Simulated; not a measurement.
# Hydrogen hopping from a tetrahedral to an octahedral site in fcc aluminium: attempt frequency, zero-point shift and tunnelling factor

Models of hydrogen uptake and pore formation in aluminium need the rate at which a dissolved H atom changes site. The barrier dominates that rate, but H is light enough that its vibrations raise three further questions. What is the attempt frequency, how far does zero-point motion shift the barrier, and does tunnelling matter? The vibrations at the minimum and at the saddle answer all three. The computed path gives a second value for the unstable mode.

## From partition functions to a rate

Transition-state theory assumes thermal equilibrium in the initial site and no recrossing of the saddle:

$$\Gamma=\frac{k_BT}{h}\,\frac{Z^\ddagger}{Z}\,e^{-E_b/k_BT}.$$

The unstable mode is left out of $Z^\ddagger$. We treat the H atom as a harmonic oscillator and hold the Al atoms still, which leaves three modes at the minimum and two real ones at the saddle.

**Classical oscillators.** With $Z=\prod k_BT/h\nu$, the temperature cancels from the prefactor and Vineyard's formula remains:

$$\Gamma_{\rm cl}=\nu^*e^{-E_b/k_BT},\qquad \nu^*=\frac{\nu_1\nu_2\nu_3}{\nu'_1\nu'_2}.$$

**Quantum oscillators.** With $Z=\prod 1/[2\sinh(h\nu/2k_BT)]$ and $\beta=hc/2k_BT$, the classical rate is multiplied by

$$f_q=\prod_i\frac{\sinh\beta\tilde\nu_i}{\beta\tilde\nu_i}\Big/\prod_j\frac{\sinh\beta\tilde\nu'_j}{\beta\tilde\nu'_j}.$$

At low temperature $\sinh x\to e^x/2$, and the whole rate becomes

$$\Gamma\to\frac{k_BT}{h}\,e^{-(E_b+\Delta E_{\rm ZP})/k_BT},\qquad \Delta E_{\rm ZP}=\frac{hc}{2}\Big(\sum_j\tilde\nu'_j-\sum_i\tilde\nu_i\Big).$$

The zero-point shift thus comes with the prefactor $k_BT/h$, not with $\nu^*$.

**Tunnelling.** A real saddle mode contributes the factor $(x/2)/\sinh(x/2)$, with $x=h\nu/k_BT$. For an imaginary frequency this becomes $(x/2)/\sin(x/2)$, whose first correction is Wigner's:

$$f_W=1+\frac{1}{24}\left(\frac{h|\nu^\ddagger|}{k_BT}\right)^2.$$

It is usable while $h|\nu^\ddagger|/k_BT$ stays below about two.

**Curvature of the path.** A parabola through the top image and its two neighbours has curvature $-\kappa$, with

$$\kappa=\frac{2(\delta_1/h_1+\delta_2/h_2)}{h_1+h_2},\qquad |\nu^\ddagger|=\frac{1}{2\pi}\sqrt{\frac{\kappa}{M}}.$$

## The hop at 400 K

| quantity | symbol | value | unit | origin |
| --- | --- | --- | --- | --- |
| mode 1 of the H atom at the minimum | $\tilde\nu_1$ | 868.7 | cm⁻¹ | computed [1] |
| mode 2 of the H atom at the minimum | $\tilde\nu_2$ | 868.7 | cm⁻¹ | computed [1] |
| mode 3 of the H atom at the minimum | $\tilde\nu_3$ | 868.7 | cm⁻¹ | computed [1] |
| size of the imaginary mode at the saddle | $∣\tilde\nu^\ddagger∣$ | 375.8 | cm⁻¹ | computed [1] |
| first real mode at the saddle | $\tilde\nu'_1$ | 1035 | cm⁻¹ | computed [1] |
| second real mode at the saddle | $\tilde\nu'_2$ | 1038 | cm⁻¹ | computed [1] |
| barrier (climbing image) | $E_b$ | 0.1780 | eV | computed [2] |
| mass of H | $M$ | 1.008 | u | tabulated atomic mass |
| temperature | $T$ | 400 | K | chosen condition |
| path length from the image before the top | $h_1$ | 0.4488 | Å | computed [2] |
| energy drop to it | $\delta_1$ | 0.07888 | eV | computed [2] |
| path length to the image behind the top | $h_2$ | 0.4513 | Å | computed [2] |
| energy drop to it | $\delta_2$ | 0.05010 | eV | computed [2] |

[1] Computed: unnamed code, plane-wave PAW DFT, PBE; finite-displacement force constants of the moving atom alone.

[2] Computed: unnamed code, plane-wave PAW DFT, PBE; nudged elastic band between two relaxed defect structures at fixed charge.

Constants: 0.029979 THz per cm⁻¹; 0.12398 meV per cm⁻¹; $hc/k_B$ = 1.4388 K per cm⁻¹; $k_B$ = 8.6173×10⁻⁵ eV/K; $c$ = 2.9979×10⁸ m/s; $e$ = 1.6022×10⁻¹⁹ C; $u$ = 1.6605×10⁻²⁷ kg.

The three equal modes at the minimum reflect the tetrahedral symmetry of the site. The two real saddle modes are almost equal, as expected where H passes through a triangle of Al atoms.

The attempt frequency is

$$\nu^*=\frac{868.7^3}{1035\times1038}\times0.029979=18.3\ \text{THz}.$$

Had the transverse modes not stiffened at the saddle, $\nu^*$ would equal the site frequency, about 26 THz.

The zero-point shift is

$$\Delta E_{\rm ZP}=\tfrac12(1035+1038-3\times868.7)\times0.12398=-33.0\ \text{meV},$$

which lowers the barrier by nearly a fifth in the low-temperature limit.

For the classical rate, $k_BT=8.6173\times10^{-5}\times400=0.03447$ eV, so

$$\Gamma_{\rm cl}=18.3\times10^{12}\times e^{-0.1780/0.03447}=1.05\times10^{11}\ \text{s}^{-1}.$$

This is the rate into one chosen octahedral neighbour; a tetrahedral site has four.

For the quantum factor, $\beta=1.4388/(2\times400)=0.001799$ cm. The two saddle modes together give 2.853 in the denominator, so

$$f_q=\frac{1}{2.853}\left[\frac{\sinh(0.001799\times868.7)}{0.001799\times868.7}\right]^3=1.09.$$

For tunnelling, $h|\nu^\ddagger|/k_BT=2\times0.001799\times375.8=1.352$, within Wigner's range, and

$$f_W=1+\frac{1.352^2}{24}=1.08.$$

The path gives

$$\kappa=\frac{2\,(0.07888/0.4488+0.05010/0.4513)}{0.4488+0.4513}=\frac{2\,(0.1758+0.1110)}{0.9001}=0.637\ \text{eV/Å}^2.$$

With $\kappa$ and $M$ in SI units,

$$\frac{\kappa}{M}=\frac{0.637\times1.6022\times10^{-19}}{10^{-20}\times1.008\times1.6605\times10^{-27}}=6.098\times10^{27}\ \text{s}^{-2},$$

$$|\tilde\nu^\ddagger_{\rm path}|=\frac{\sqrt{6.098\times10^{27}}}{2\pi\times2.9979\times10^8\times100}=415\ \text{cm}^{-1}.$$

| step | symbol | value | unit |
| --- | --- | --- | --- |
| Vineyard attempt frequency | $\nu^*$ | 18.3 | THz |
| zero-point energy, saddle less minimum | $\Delta E_{\rm ZP}$ | −33.0 | meV |
| conversion hc/2kT | $\beta$ | 0.001799 | cm |
| classical hop rate | $\Gamma_{\rm cl}$ | 1.05×10¹¹ | 1/s |
| quantum over classical prefactor | $f_q$ | 1.09 | – |
| Wigner tunnelling factor | $f_W$ | 1.08 | – |
| curvature at the top of the path | $\kappa$ | 0.637 | eV/Å² |
| unstable mode from the path | $∣\tilde\nu^\ddagger_{\rm path}∣$ | 415 | cm⁻¹ |

## Do the two unstable modes agree?

| quantity | model | reference value | unit | model less reference |
| --- | --- | --- | --- | --- |
| unstable mode: path curvature against the force constants of the moving atom at the saddle | 415 | 376 (a) | cm⁻¹ | +39.0 (+10.4 %) |

(a) Full calculation, as in [1].

They agree to about a tenth, with the path value higher. Both come from the same PBE energy surface, so the comparison tests the two routes to the curvature and not the functional.

The sign of the difference can be explained. Let $\mathbf K$ be the force-constant matrix of all atoms at the saddle and $\mathbf m$ the matrix of their masses. The fully coupled unstable mode obeys

$$(2\pi|\nu^\ddagger|)^2=\max_{\mathbf u}\frac{-\mathbf u^{T}\mathbf K\mathbf u}{\mathbf u^{T}\mathbf m\mathbf u}.$$

Allowing only H to move restricts the choice of $\mathbf u$ and can only lower the maximum; this is the force-constant value. Giving every atom the small mass of H can only raise it. That is the path value, provided the path is converged and its length is measured in the ordinary coordinates of all atoms. With exact curvatures, the coupled mode would therefore lie between the two.

The path curvature is not exact, however. For a parabola, $\delta/h$ would be nearly the same on both sides, since the spacings are; here the two values differ by a factor of about 1.6. A cubic term accounts for such asymmetry and almost cancels from $\kappa$, but a quartic term does not. The full computed profile, with both end points included, flattens towards the minima; a quartic curve through all its points is sharper at the top, with $\kappa$ larger by roughly 15 %. The coarse spacing therefore understates $\kappa$ and hides part of the gap instead of causing it. That leaves the motion of the Al atoms, which the path includes and the force constants leave out, as the likely cause.

For the rate this hardly matters. The excess of $f_W$ over one grows as the square of the frequency, so the higher value would add less than 0.02.

## What the rate can bear

Together, $f_q$ and $f_W$ raise the classical rate by just under a fifth. An error of a few hundredths of an eV in the barrier, plausible for PBE and a cell in which H strains against its own images, changes the rate by a factor of two or more. The fixed Al atoms also leave the host's entropy change out of $\nu^*$. The harmonic model is itself strained: the zero-point energy of one site mode is nearly a third of the barrier, so H explores regions where the well is no longer parabolic.

## Rule of thumb

For this hop near 400 K, use Vineyard's frequency with the uncorrected barrier, and expect quantum corrections of some tens of per cent at most. Do not put the zero-point shift into the exponent while keeping $\nu^*$: that would more than double the rate, where the consistent factor is 1.09.

The small $f_q$ is particular to these modes. Since $\sinh x/x\approx1+x^2/6$, its leading part depends on the difference between the sums of squared frequencies, and here three softer modes nearly balance two stiffer ones. Another site or host need not show this balance. Below roughly 270 K, $h|\nu^\ddagger|/k_BT$ exceeds two and Wigner's factor should be replaced by a fuller treatment of tunnelling.

Wall times in the study that this comes from, which may hold more runs than are used here (PBE, Al32H, 33 atoms, k-mesh 3×3×3, cutoff 420 eV), all on 4 threads of Arm Neoverse N1, shared host:

| run | runs | wall time |
| --- | --- | --- |
| relaxation of atoms | 2 | 17 to 24 s each |
| nudged elastic band | 1 | 8.8 min |
| phonons of some atoms | 2 | 49 s to 5.9 min each |

[Starting structures of one or more of these runs were taken from the Crystallography Open Database.]
